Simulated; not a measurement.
# YbMn2Si2: parallel and opposed starts

Wanted: the moments of YbMn2Si2 and the energy of each order that was tried.

Main program and level: unnamed code; PBE with U = 6 eV on Yb f; plane-wave spin-polarised DFT, collinear, default PAW files, self-consistent single point.

## 1. The starting structure

Symmetry: I4/mmm, No. 139, tetragonal system. The conventional cell has a = 3.930 Å, b = 3.930 Å, c = 10.342 Å, α = 90.00°, β = 90.00°, γ = 90.00°. Nearest to Yb lie 8 Si at 3.06 Å and 8 Mn at 3.25 Å. Nearest to Mn lie 4 Si at 2.36 Å and 4 Mn at 2.78 Å and 4 Yb at 3.25 Å. Nearest to Si lie 4 Mn at 2.36 Å and 1 Si at 2.55 Å and 4 Yb at 3.06 Å. Farther neighbours are not listed.

## 2. Order 1, typed as ferro +++

The first start has every moment pointing the same way.

The input, input.yaml:

```yaml
crystal:
  lattice:
    - [-1.96476, 1.96476, 5.171]
    - [1.96476, -1.96476, 5.171]
    - [1.96476, 1.96476, -5.171]
  atoms:
    - { symbol: Yb, position: [0.0, 0.0, 0.0], spin: 1.0 }
    - { symbol: Mn, position: [0.75, 0.25, 0.5], spin: 3.5 }
    - { symbol: Mn, position: [0.25, 0.75, 0.5], spin: 3.5 }
    - { symbol: Si, position: [0.623263, 0.623263, 0.0] }
    - { symbol: Si, position: [0.376737, 0.376737, 0.0] }
magnetization:
  spin_polarized: true
kpoints:
  mp_grid: { grid: [12, 12, 12] }
hamiltonian:
  xc: pbe
  hubbard: { sites: [{ species: Yb, l: f, u_eff: 6.0 }] }
scf:
  occupations: { method: fermi_dirac, width: 0.1 }
checkpoint:
  write: ground.run
  compress: false
  write_wavefunctions: false
  write_every: 100000
```

Launch:

```console
dft run input.yaml --threads 4 --pin off --max-ram 8192MiB --backend cpu --events-out ev --progress --plain --runs-dir out
```

Numbers of over 12 decimals in the logs are rounded to 6 here.

Log:

```text
Warning: where an SCF of this run starts from atoms to list the orders of its open shells and the search before its SCF finds no orbital order (open_shell_order_search_failed says so), Yb (site 0, from 0) starts with 0.44 μB on its 4f shell and 0.44 μB on its 5d shell, in the place of the 1.00 μB that the deck gives it: its open shells can hold no more by Hund's first rule; where the search gives an order, the given moment's sign is kept, and its size can only select the number of f electrons. To start from spheres of the given moment, type scf.initial_density.shell_occupations: []
basis.fft_grid_basis auto: the FFT boxes are laid along the combinations [[1, 0, 1], [0, 1, 1], [0, 0, 1]] of the cell's own vectors, 3.930, 3.930 and 5.870 Å long. The dense box has 27×27×40 points. Along the cell's own vectors, as sized, it would have 40×40×40, 2.19 times as many. Of the 16 symmetry operations that the crystal satisfies within crystal.symmetry.tolerance (time reversal apart; of a slab, those that k [...]
Yb: projections on atomic orbitals take those of the free atom [Kr 4d10] 4f14 5s2 5p6 5d0 6s2, of charge +0.00 (hamiltonian.pseudopotentials.projection_atoms); the dataset's partial waves leave at most 1.5e-4 of an orbital's norm unspanned inside its sphere
Mn: projections on atomic orbitals take those of the free atom [Ne] 3s2 3p6 3d5 4s2, of charge +0.00 (hamiltonian.pseudopotentials.projection_atoms); the dataset's partial waves leave at most 9.0e-7 of an orbital's norm unspanned inside its sphere
Si: projections on atomic orbitals take those of the free atom [Ne] 3s2 3p2, of charge +0.00 (hamiltonian.pseudopotentials.projection_atoms); the dataset's partial waves leave at most 6.1e-8 of an orbital's norm unspanned inside its sphere
Engine: dft, aarch64-unknown-linux-gnu
Pseudopotentials: kind: paw
Pseudopotential: Yb, paw, valence charge 24, recommended cutoff 420 eV (normal), Yb.paw
Pseudopotential: Mn, paw, valence charge 15, recommended cutoff 420 eV (normal), Mn.paw
Pseudopotential: Si, paw, valence charge 4, recommended cutoff 420 eV (normal), Si.paw
Functional definition: PBE
  parameter kappa = 0.804
  parameter beta = 0.066725
  exchange = pbe_x(kappa = kappa, mu = beta*pi^2/3)
  correlation = pbe_c(beta = beta)
Crystal: 5 atoms, lattice volume = 79.846 Å³
Basis set: ecut = 420 eV, 1581 PW (Γ), FFT grids on a1+a3, a2+a3, a3
Bands: 42, of which v1, the nominal top of the filled ones, is band 31 counted from 1 (30 counted from 0)
Symmetry: 16 space group operations
Space group: I4/mmm (ITA 139), of the structure as read, at distance tolerance 4.3e-5 Å
Magnetic group: BNS 139.531 (UNI 1191), of the structure as read, at distance tolerance 4.3e-5 Å
k-points: 163 of 1728
Non-local potential: Yb, projectors of the file, l = 0: 3, l = 1: 2, l = 2: 2, l = 3: 3
Non-local potential: Mn, projectors of the file, l = 0: 3, l = 1: 2, l = 2: 3, l = 3: 1
Non-local potential: Si, projectors of the file, l = 0: 2, l = 1: 2, l = 2: 2
PAW form: soft (Blöchl's): semilocal exchange-correlation on the pseudo side does not see the compensation charge
PAW one-centre angular grid: Yb, 590 points (default); XC on 64 Gauss nodes
PAW one-centre angular grid: Mn, 590 points (default); XC on 64 Gauss nodes
PAW one-centre angular grid: Si, 110 points (default); XC on 64 Gauss nodes
Initial density: superposition of atomic densities (chi_scale 0.1, normalization cell)
Starting moments: Σ|m| = 7 μB on 2 of 5 sites
Initial wavefunctions: pseudopotential atomic-orbital guess
Functional: x = pbe(κ = 0.804, μ = 0.219515), c = pbe(β = 0.066725)
SCF iter   1: F=—  HF=-22865.755877 eV  |F-HF|=—  |Δ(HF+E_count)|=         —  Δρ=8.48e-2 (↑5.46e-2 ↓8.48e-2)  dr2=1.36e1  dr2_m=2.22e0  M=5.452 μB ∫|m|=6.040 μB  β_m=0.30  ethr=3.10e-3  ⟨swp⟩=6.7  Hψ=61130  notcnv=0  defer=17
preconditioner: auto → Kerker (q_TF=auto, 2.616 Å⁻¹)  [metal: Δε(μ)=0.001 eV  Ē_g=8.881 eV  σ=0.100 eV  W_gap=0.00  n_scr=32 (ndim 8)  ℏωp=27.6 eV  f_vac=0.000  D(μ)=4.04/eV (n_scr^D=32)]
spin=Collinear: Kerker preconditioning applied to the charge; magnetization (m = ρ↑ − ρ↓) channel mixes plain (no charge-response kernel on spin).
SCF iter   2: F=—  HF=-22865.761686 eV  |F-HF|=—  |Δ(HF+E_count)|=   5.81e-3  Δρ=6.16e-2 (↑6.16e-2 ↓4.85e-2)  dr2=4.36e0  dr2_m=1.84e0  M=5.119 μB ∫|m|=5.756 μB  β_m=0.45  ethr=3.10e-3  ⟨swp⟩=2.2  Hψ=26238  notcnv=0
SCF iter   3: F=—  HF=-22865.932405 eV  |F-HF|=—  |Δ(HF+E_count)|=   1.71e-1  Δρ=5.18e-2 (↑2.12e-2 ↓5.18e-2)  dr2=5.39e0  dr2_m=6.00e-1  M=4.837 μB ∫|m|=5.554 μB  β_m=0.33  ethr=3.10e-3  ⟨swp⟩=2.6  Hψ=25033  notcnv=0
SCF iter   4: F=—  HF=-22865.483577 eV  |F-HF|=—  |Δ(HF+E_count)|=   4.49e-1  Δρ=1.59e-2 (↑1.59e-2 ↓9.21e-3)  dr2=4.24e-1  dr2_m=4.48e-2  M=4.677 μB ∫|m|=5.327 μB  β_m=0.45  ethr=3.10e-3  ⟨swp⟩=3.0  Hψ=27763  notcnv=0  defer=3
SCF iter   5: F=—  HF=-22865.356182 eV  |F-HF|=—  |Δ(HF+E_count)|=   1.27e-1  Δρ=6.40e-3 (↑6.40e-3 ↓4.26e-3)  dr2=7.78e-2  dr2_m=6.02e-3  M=4.585 μB ∫|m|=5.224 μB  β_m=0.51  ethr=6.84e-4  ⟨swp⟩=3.6  Hψ=32553  notcnv=0  defer=1
SCF iter   6: F=—  HF=-22865.420075 eV  |F-HF|=—  |Δ(HF+E_count)|=   6.39e-2  Δρ=4.56e-3 (↑2.78e-3 ↓4.56e-3)  dr2=3.31e-2  dr2_m=4.23e-3  M=4.604 μB ∫|m|=5.215 μB  β_m=0.75  ethr=1.26e-4  ⟨swp⟩=2.0  Hψ=26692  notcnv=0
SCF iter   7: F=—  HF=-22865.479267 eV  |F-HF|=—  |Δ(HF+E_count)|=   5.92e-2  Δρ=5.90e-3 (↑1.17e-3 ↓5.90e-3)  dr2=3.55e-2  dr2_m=4.92e-3  M=4.547 μB ∫|m|=5.141 μB  β_m=0.88  ethr=5.34e-5  ⟨swp⟩=2.0  Hψ=21454  notcnv=0
SCF iter   8: F=—  HF=-22865.524376 eV  |F-HF|=—  |Δ(HF+E_count)|=   4.51e-2  Δρ=3.37e-3 (↑1.04e-3 ↓3.37e-3)  dr2=1.36e-2  dr2_m=1.47e-3  M=4.499 μB ∫|m|=5.086 μB  β_m=0.82  ethr=5.34e-5  ⟨swp⟩=2.0  Hψ=26193  notcnv=0
SCF iter   9: F=—  HF=-22865.541340 eV  |F-HF|=—  |Δ(HF+E_count)|=   1.70e-2  Δρ=1.48e-3 (↑3.49e-4 ↓1.48e-3)  dr2=1.88e-3  dr2_m=4.60e-4  M=4.488 μB ∫|m|=5.074 μB  β_m=0.91  ethr=2.19e-5  ⟨swp⟩=2.0  Hψ=24721  notcnv=0
SCF iter  10: F=—  HF=-22865.570170 eV  |F-HF|=—  |Δ(HF+E_count)|=   2.88e-2  Δρ=1.48e-3 (↑3.07e-4 ↓1.48e-3)  dr2=1.64e-3  dr2_m=4.91e-4  M=4.475 μB ∫|m|=5.062 μB  β_m=0.96  ethr=3.04e-6  ⟨swp⟩=2.9  Hψ=26778  notcnv=0
[...]
Initial density: handed on by an earlier stage of this run
Starting moments: Σ|m| = 7 μB on 2 of 5 sites; this step starts from the density that it was given
[...]
iteration 1: the SCF starts in the orbital order of the open f shells that the search before it chose, by its bands or by converging an SCF in each of two, with that order's moments; the next order that was found lies 432 meV higher
preconditioner: auto → Kerker (q_TF=auto, 2.616 Å⁻¹)  [metal: Δε(μ)=0.010 eV  Ē_g=8.769 eV  σ=0.100 eV  W_gap=0.03  n_scr=32 (ndim 8)  ℏωp=27.6 eV  f_vac=0.000  D(μ)=3.27/eV (n_scr^D=32)]
spin=Collinear: Kerker preconditioning applied to the charge; magnetization (m = ρ↑ − ρ↓) channel mixes plain (no charge-response kernel on spin).
[...]
SCF iter   3: F=—  HF=-22866.227693 eV  |F-HF|=—  |Δ(HF+E_count)|=   2.89e-3  Δρ=1.65e-3 (↑1.54e-3 ↓1.65e-3)  dr2=6.08e-3  dr2_m=1.68e-5  M=3.806 μB ∫|m|=4.511 μB  β_m=0.24  ethr=1.23e-6  ⟨swp⟩=3.2  Hψ=31823  notcnv=0  defer=58
SCF iter   4: F=—  HF=-22866.225782 eV  |F-HF|=—  |Δ(HF+E_count)|=   1.91e-3  Δρ=3.38e-4 (↑3.38e-4 ↓3.16e-4)  dr2=9.19e-4  dr2_m=3.01e-6  M=3.810 μB ∫|m|=4.513 μB  β_m=0.39  ethr=1.23e-6  ⟨swp⟩=3.0  Hψ=27090  notcnv=0  defer=58
SCF iter   5: F=—  HF=-22866.225628 eV  |F-HF|=—  |Δ(HF+E_count)|=   1.54e-4  Δρ=2.81e-4 (↑2.53e-4 ↓2.81e-4)  dr2=1.76e-4  dr2_m=2.47e-6  M=3.808 μB ∫|m|=4.512 μB  β_m=0.33  ethr=1.23e-6  ⟨swp⟩=2.2  Hψ=20356  notcnv=0  defer=58
SCF iter   6: F=—  HF=-22866.225591 eV  |F-HF|=—  |Δ(HF+E_count)|=   3.71e-5  Δρ=2.26e-4 (↑1.60e-4 ↓2.26e-4)  dr2=7.00e-5  dr2_m=1.93e-6  M=3.807 μB ∫|m|=4.512 μB  β_m=0.67  ethr=2.83e-7  ⟨swp⟩=2.0  Hψ=20885  notcnv=0  defer=58
SCF iter   7: F=—  HF=-22866.225631 eV  |F-HF|=—  |Δ(HF+E_count)|=   3.96e-5  Δρ=2.38e-4 (↑2.32e-4 ↓2.38e-4)  dr2=2.61e-4  dr2_m=1.79e-7  M=3.807 μB ∫|m|=4.511 μB  β_m=0.58  ethr=1.13e-7  ⟨swp⟩=2.2  Hψ=22484  notcnv=0  defer=58  recentre
SCF iter   8: F=—  HF=-22866.225600 eV  |F-HF|=—  |Δ(HF+E_count)|=   3.03e-5  Δρ=5.76e-5 (↑3.60e-5 ↓5.76e-5)  dr2=4.61e-6  dr2_m=3.72e-7  M=3.806 μB ∫|m|=4.510 μB  β_m=0.79  ethr=1.13e-7  ⟨swp⟩=2.0  Hψ=20382  notcnv=0  defer=58
SCF iter   9: F=—  HF=-22866.225600 eV  |F-HF|=—  |Δ(HF+E_count)|=   1.58e-7  Δρ=1.46e-5 (↑1.46e-5 ↓1.25e-5)  dr2=2.76e-7  dr2_m=6.70e-8  M=3.806 μB ∫|m|=4.510 μB  β_m=0.89  ethr=7.43e-9  ⟨swp⟩=2.0  Hψ=18887  notcnv=0  defer=58
iter 10 met the thresholds in force, and the SCF goes on: an eigenvalue changes by 1.29 meV, over its tolerance of 0.50 meV (output.eigenvalues, Limitations)
SCF iter  10: F=-22866.225600 eV  HF=-22866.225600 eV  |F-HF|=8.82e-8  |Δ(HF+E_count)|=   8.06e-8  Δρ=8.53e-6 (↑8.53e-6 ↓2.45e-6)  dr2=8.79e-8  dr2_m=7.31e-9  M=3.806 μB ∫|m|=4.509 μB  β_m=0.95  ethr=1.61e-10  ⟨swp⟩=2.5  Hψ=46381  notcnv=0
SCF iter  11: F=-22866.225600 eV  HF=-22866.225600 eV  |F-HF|=1.12e-8  |Δ(HF+E_count)|=   5.35e-9  Δρ=2.32e-6 (↑1.41e-6 ↓2.32e-6)  dr2=1.33e-8  dr2_m=1.96e-10  M=3.805 μB ∫|m|=4.509 μB  ethr=1.42e-10  ⟨swp⟩=1.7  Hψ=35373  notcnv=0
SCF 1 converged in 11 iterations: F = -22866.225600 eV  dr2 = 1.33e-8
  greatest PAW one-centre occupation: 1.000 electrons in one spin orbital (limit 2), on the Mn atom at site 2 (counted from 0), in its partial waves of l = 1
SCF converged after 36 iterations (25 of them in the search for the orbital order of the open f shells)
an eigenvalue changed by more than its tolerance at an iteration that met the thresholds in force, so the SCF went on 1 time: the last check found none over its tolerance
Magnetization: 3.8054 μB (32.9027 up, 29.0973 down)
Absolute magnetization: 4.5163 μB (∫|ρ↑−ρ↓|, with the PAW one-centre terms)
Spin contamination: 0.1941 ħ² per cell (⟨S²⟩ above its minimum at these occupations)
Per-site moments (μB) at R_I (Å): [(-0.018566, 1.261039), (1.919387, 0.974256), (1.919387, 0.974256), (-0.077274, 0.974256), (-0.077274, 0.974256)]
Free energy (F): -22866.225600 eV
Harris-Foulkes:  -22866.225600 eV  (|F-HF|=1.12e-8)
Internal energy: -22866.118646 eV  (E = F + TS)
E sigma→0 (E₀):  -22866.172123 eV
Entropy (-TS):   -0.106954 eV (-21.391 meV/atom)
Fermi energy:    13.452146 eV
--- Per-component energies (eV) ---
  E_band       = -376.911007
  E_kinetic    = 1055.161298
  E_local      = -10428.567308  (includes V_loc(G=0)·N_el)
  E_nonlocal   = 1087.697943
  E_hartree    = 4517.349678
  E_xc         = -505.800332
  E_vxc        = -594.285201  (∫ρ·V_xc dr)
  E_hubbard    = 0.358216  (on-site DFT+U / exact-exchange correction)
  E_vhub       = -40.921789  (the Hubbard potential's part of the band-sum identity)
  E_paw        = -10982.332993  (= ΣΔE_a)
  E_vpaw       = -490.687571  (= ΣTr[D̂ρ^β])
  E_aug_tail   = -0.000003  (compensation charges beyond the density's cutoff)
  E_ewald      = -7609.985147
  E_smearing   = -0.106954  (= −TS)
  E_closure    = 0.000000  (closes the sum)
  Σ components = -22866.225600   (vs F -22866.225600, Δ=0.00e0)
Occupation matrices written to <dir>
```

The job ended after 3.3 min (4 threads of Arm Neoverse V2, shared host; peak memory 1.1 GiB).

The column dr2 measures how far the density is from self-consistency, as an energy; F and HF (Harris–Foulkes) agree once it is small.

Site moment by atom:

```csv
atom,site moment (μB)
Yb1,-0.02
Mn2,1.92
Mn3,1.92
Si4,-0.08
Si5,-0.08
```

The run ends ferromagnetic, with moments up to 1.92 μB; some typed moments fell under 0.15 μB.

## 3. Start 2: antiferro q=(1/2,1/2,1/2) +−+−−+

Wavevectors q are in fractions of the reciprocal vectors of the first cell as typed.

Opposed moments come next; the k mesh has the same density, so that energies compare.

The shells start from the occupation matrices of the lowest run so far, in the hope that the orders share one orbital state.

The cell is doubled to 10 atoms to hold this order.

The input, input.yaml:

```yaml
crystal:
  lattice:
    - [-3.92952, 3.92952, 10.342]
    - [0.0, 0.0, 10.342]
    - [0.0, 3.92952, 0.0]
  atoms:
    - { symbol: Yb, position: [0.0, 0.0, 0.0], spin: 1.0 }
    - { symbol: Yb, position: [0.5, 0.0, 0.0], spin: -1.0 }
    - { symbol: Mn, position: [0.0, 0.25, 0.5], spin: 3.5 }
    - { symbol: Mn, position: [0.5, 0.25, 0.5], spin: -3.5 }
    - { symbol: Mn, position: [0.5, 0.75, 0.5], spin: -3.5 }
    - { symbol: Mn, position: [0.0, 0.75, 0.5], spin: 3.5 }
    - { symbol: Si, position: [0.0, 0.623263, 0.0] }
    - { symbol: Si, position: [0.5, 0.623263, 0.0] }
    - { symbol: Si, position: [0.0, 0.376737, 0.0] }
    - { symbol: Si, position: [0.5, 0.376737, 0.0] }
magnetization:
  spin_polarized: true
kpoints:
  mp_grid: { grid: [6, 12, 12] }
hamiltonian:
  xc: pbe
  hubbard:
    occupation_matrices:
      a0_more:
        matrix:
          - [0.9947, 0.0, 0.0, 0.0, 0.0, 0.0, 0.0]
          - [0.0, 0.9877, 0.0, 0.0, 0.0, -0.0031, 0.0]
          - [0.0, 0.0, 0.9877, 0.0, 0.0, 0.0, 0.0031]
          - [0.0, 0.0, 0.0, 0.988, 0.0, 0.0, 0.0]
          - [0.0, 0.0, 0.0, 0.0, 0.9937, 0.0, 0.0]
          - [0.0, -0.0031, 0.0, 0.0, 0.0, 0.9913, 0.0]
          - [0.0, 0.0, 0.0031, 0.0, 0.0, 0.0, 0.9913]
      a0_less:
        matrix:
          - [0.9958, 0.0, 0.0, 0.0, 0.0, 0.0, 0.0]
          - [0.0, 0.9916, 0.0, 0.0, 0.0, -0.0029, 0.0]
          - [0.0, 0.0, 0.9916, 0.0, 0.0, 0.0, 0.0029]
          - [0.0, 0.0, 0.0, 0.9889, 0.0, 0.0, 0.0]
          - [0.0, 0.0, 0.0, 0.0, 0.9922, 0.0, 0.0]
          - [0.0, -0.0029, 0.0, 0.0, 0.0, 0.9924, 0.0]
          - [0.0, 0.0, 0.0029, 0.0, 0.0, 0.0, 0.9924]
    sites:
      - { site: 0, l: f, u_eff: 6.0, starting_ns: [{ spin: up, occupation_matrix: a0_more }, { spin: down, occupation_matrix: a0_less }] }
      - { site: 1, l: f, u_eff: 6.0, starting_ns: [{ spin: up, occupation_matrix: a0_less }, { spin: down, occupation_matrix: a0_more }] }
scf:
  occupations: { method: fermi_dirac, width: 0.1 }
  lower_state_search: "off"
checkpoint:
  write: ground.run
  compress: false
  write_wavefunctions: false
  write_every: 100000
```

Log:

```text
[...]
Crystal: 10 atoms, lattice volume = 159.692 Å³
Basis set: ecut = 420 eV, 3139 PW (Γ)
Bands: 84, of which v1, the nominal top of the filled ones, is band 62 counted from 1 (61 counted from 0)
Symmetry: 8 space group operations
[...]
k-points: 172 of 864
[...]
Starting moments: Σ|m| = 16 μB on 6 of 10 sites
Starting magnetic order: antiferromagnet; a translation exchanges its spin sublattices: spin-degenerate at every k-point
[...]
SCF iter   1: F=—  HF=-45731.817468 eV  |F-HF|=—  |Δ(HF+E_count)|=         —  Δρ=5.75e-2 (↑5.75e-2 ↓5.75e-2)  dr2=8.11e0  dr2_m=4.26e0  M=0.000 μB ∫|m|=11.511 μB  β_m=0.30  ethr=3.10e-3  ⟨swp⟩=6.3  Hψ=64323  notcnv=0  defer=466
[...]
SCF iter   8: F=—  HF=-45731.924497 eV  |F-HF|=—  |Δ(HF+E_count)|=   8.51e-3  Δρ=1.11e-2 (↑1.11e-2 ↓1.11e-2)  dr2=8.14e-2  dr2_m=1.67e-1  M=0.000 μB ∫|m|=10.565 μB  β_m=0.30  ethr=1.48e-4  ⟨swp⟩=1.4  Hψ=13759  notcnv=0  defer=1211
[...]
spin-set hold released at iteration 8 (site moments contracting): the magnetisation degrees of freedom join the quasi-Newton model from the next iteration; the mixer history was flushed
SCF iter   9: F=—  HF=-45731.933005 eV  |F-HF|=—  |Δ(HF+E_count)|=   8.51e-3  Δρ=9.09e-3 (↑9.09e-3 ↓9.09e-3)  dr2=2.07e-2  dr2_m=1.14e-1  M=0.000 μB ∫|m|=10.459 μB  β_m=0.46  ethr=6.56e-5  ⟨swp⟩=2.5  Hψ=26756  notcnv=0  defer=1211
[...]
SCF iter  19: F=-45731.972591 eV  HF=-45731.972591 eV  |F-HF|=1.29e-9  |Δ(HF+E_count)|=   1.20e-8  Δρ=9.43e-7 (↑9.43e-7 ↓9.43e-7)  dr2=1.87e-9  dr2_m=8.42e-10  M=0.000 μB ∫|m|=9.536 μB  ethr=8.06e-11  ⟨swp⟩=3.6  Hψ=37359  notcnv=0
SCF 1 converged in 19 iterations: F = -45731.972591 eV  dr2 = 1.87e-9
[...]
SCF converged after 19 iterations
Magnetization: 0.0000 μB (62.0000 up, 62.0000 down)
Absolute magnetization: 9.5603 μB (∫|ρ↑−ρ↓|, with the PAW one-centre terms)
[...]
Per-site moments (μB) at R_I (Å): [(3.0703800948368726e-7, 1.261039), (-3.070380092834915e-7, 1.261039), (2.008416, 0.974256), (-2.008416, 0.974256), (-2.008416, 0.974256), (2.008416, 0.974256), (6.613285882686365e-7, 0.974256), (-6.613285882692356e-7, 0.974256), (6.613285883883952e-7, 0.974256), (-6.613285884016347e-7, 0.974256)]
Free energy (F): -45731.972591 eV
[...]
Internal energy: -45731.682377 eV  (E = F + TS)
E sigma→0 (E₀):  -45731.827484 eV
Entropy (-TS):   -0.290214 eV (-29.021 meV/atom)
Fermi energy:    13.527074 eV
[...]
--- Specified on-site occupations, and those of the state reported ---
  electrons in the specified blocks: 27.7586 specified, 27.7738 found
  site 0 (l=f) ↑: largest change of an orbital's occupation 0.0057; electrons 6.9344 specified, 6.9435 found; spectral distance 0.0058
  site 1 (l=f) ↓: largest change of an orbital's occupation 0.0057; electrons 6.9344 specified, 6.9435 found; spectral distance 0.0058
[...]
Occupation matrices written to <dir>
```

Run time: 70 s. Hardware: 4 threads; peak memory 3.4 GiB.

Site moment by atom:

```csv
atom,site moment (μB)
Yb1,0.00
Yb2,0.00
Mn3,2.01
Mn4,-2.01
Mn5,-2.01
Mn6,2.01
Si7,0.00
Si8,0.00
Si9,0.00
Si10,0.00
```

The run ends antiferromagnetic, with moments up to 2.01 μB; some typed moments fell under 0.15 μB, 47.9 meV an atom above the first run in free energy.

## 4. Order 3, typed as antiferro q=(0,0,1/2) +−+−+−

The density is converged from the given moments; the state reached depends on that start.

To compare like with like, the orbital state of the lowest run so far is carried over.

This order needs a doubled cell of 10 atoms.

This run holds the same structure in another cell (a 11.740 → 5.870 Å, b 10.342 → 5.870 Å, c 3.930 → 11.740 Å, α 90.0 → 140.9°, β 70.4 → 140.9°, γ 28.3 → 56.5°).

input.yaml, the sections that differ from step 3:

```yaml
crystal:
  lattice:
    - [-1.96476, 1.96476, 5.171]
    - [1.96476, -1.96476, 5.171]
    - [3.92952, 3.92952, -10.342]
  atoms:
    - { symbol: Yb, position: [0.0, 0.0, 0.0], spin: 1.0 }
    - { symbol: Yb, position: [0.0, 0.0, 0.5], spin: -1.0 }
    - { symbol: Mn, position: [0.75, 0.25, 0.25], spin: 3.5 }
    - { symbol: Mn, position: [0.75, 0.25, 0.75], spin: -3.5 }
    - { symbol: Mn, position: [0.25, 0.75, 0.25], spin: 3.5 }
    - { symbol: Mn, position: [0.25, 0.75, 0.75], spin: -3.5 }
    - { symbol: Si, position: [0.623263, 0.623263, 0.0] }
    - { symbol: Si, position: [0.623263, 0.623263, 0.5] }
    - { symbol: Si, position: [0.376737, 0.376737, 0.0] }
    - { symbol: Si, position: [0.376737, 0.376737, 0.5] }
kpoints:
  mp_grid: { grid: [12, 12, 6] }
# magnetization, hamiltonian, scf, checkpoint: as in step 3
```

Log:

```text
[...]
Crystal: 10 atoms, lattice volume = 159.692 Å³
Basis set: ecut = 420 eV, 3139 PW (Γ), FFT grids on a1+a2+a3, a2, −a1+a2
Bands: 84, of which v1, the nominal top of the filled ones, is band 62 counted from 1 (61 counted from 0)
Symmetry: 4 space group operations
[...]
k-points: 154 of 864 (time reversal used)
[...]
Free energy (F): -45731.932415 eV
[...]
Internal energy: -45731.600673 eV  (E = F + TS)
E sigma→0 (E₀):  -45731.766544 eV
Entropy (-TS):   -0.331742 eV (-33.174 meV/atom)
Fermi energy:    13.435091 eV
[...]
--- Specified on-site occupations, and those of the state reported ---
  electrons in the specified blocks: 27.7586 specified, 27.7547 found
[...]
Occupation matrices written to <dir>
[key lines of the parts left out:]
SCF converged after 19 iterations
Magnetization: 0.0000 μB (62.0000 up, 62.0000 down)
```

The job ended after 1.8 min (4 threads; peak memory 2.9 GiB; 7.2 min of CPU time).

Site moment by atom:

```csv
atom,site moment (μB)
Yb1,0.00
Yb2,0.00
Mn3,1.84
Mn4,-1.84
Mn5,1.84
Mn6,-1.84
Si7,0.00
Si8,0.00
Si9,0.00
Si10,0.00
```

The run ends antiferromagnetic, with moments up to 1.84 μB; some typed moments fell under 0.15 μB, 51.9 meV an atom above the first run in free energy.

(Continued in part 2 of 2.)

[Logs and program files are shortened in this print: banners, set-up blocks, solver, clock and traceback lines can be left out without a mark of their own.]

[Logs are printed without paths, hosts, clocks, repeated set-up lines and the standing remarks that a program may print on its own settings, such as how far it seeks lower states.]

[Hosts, paths, dates, database ids (printed as entryN), source tags and the programs' standing remarks are cut or masked in the printed files.]

[Where a cell is said to come from a database of computed structures, the database is the Materials Project.]
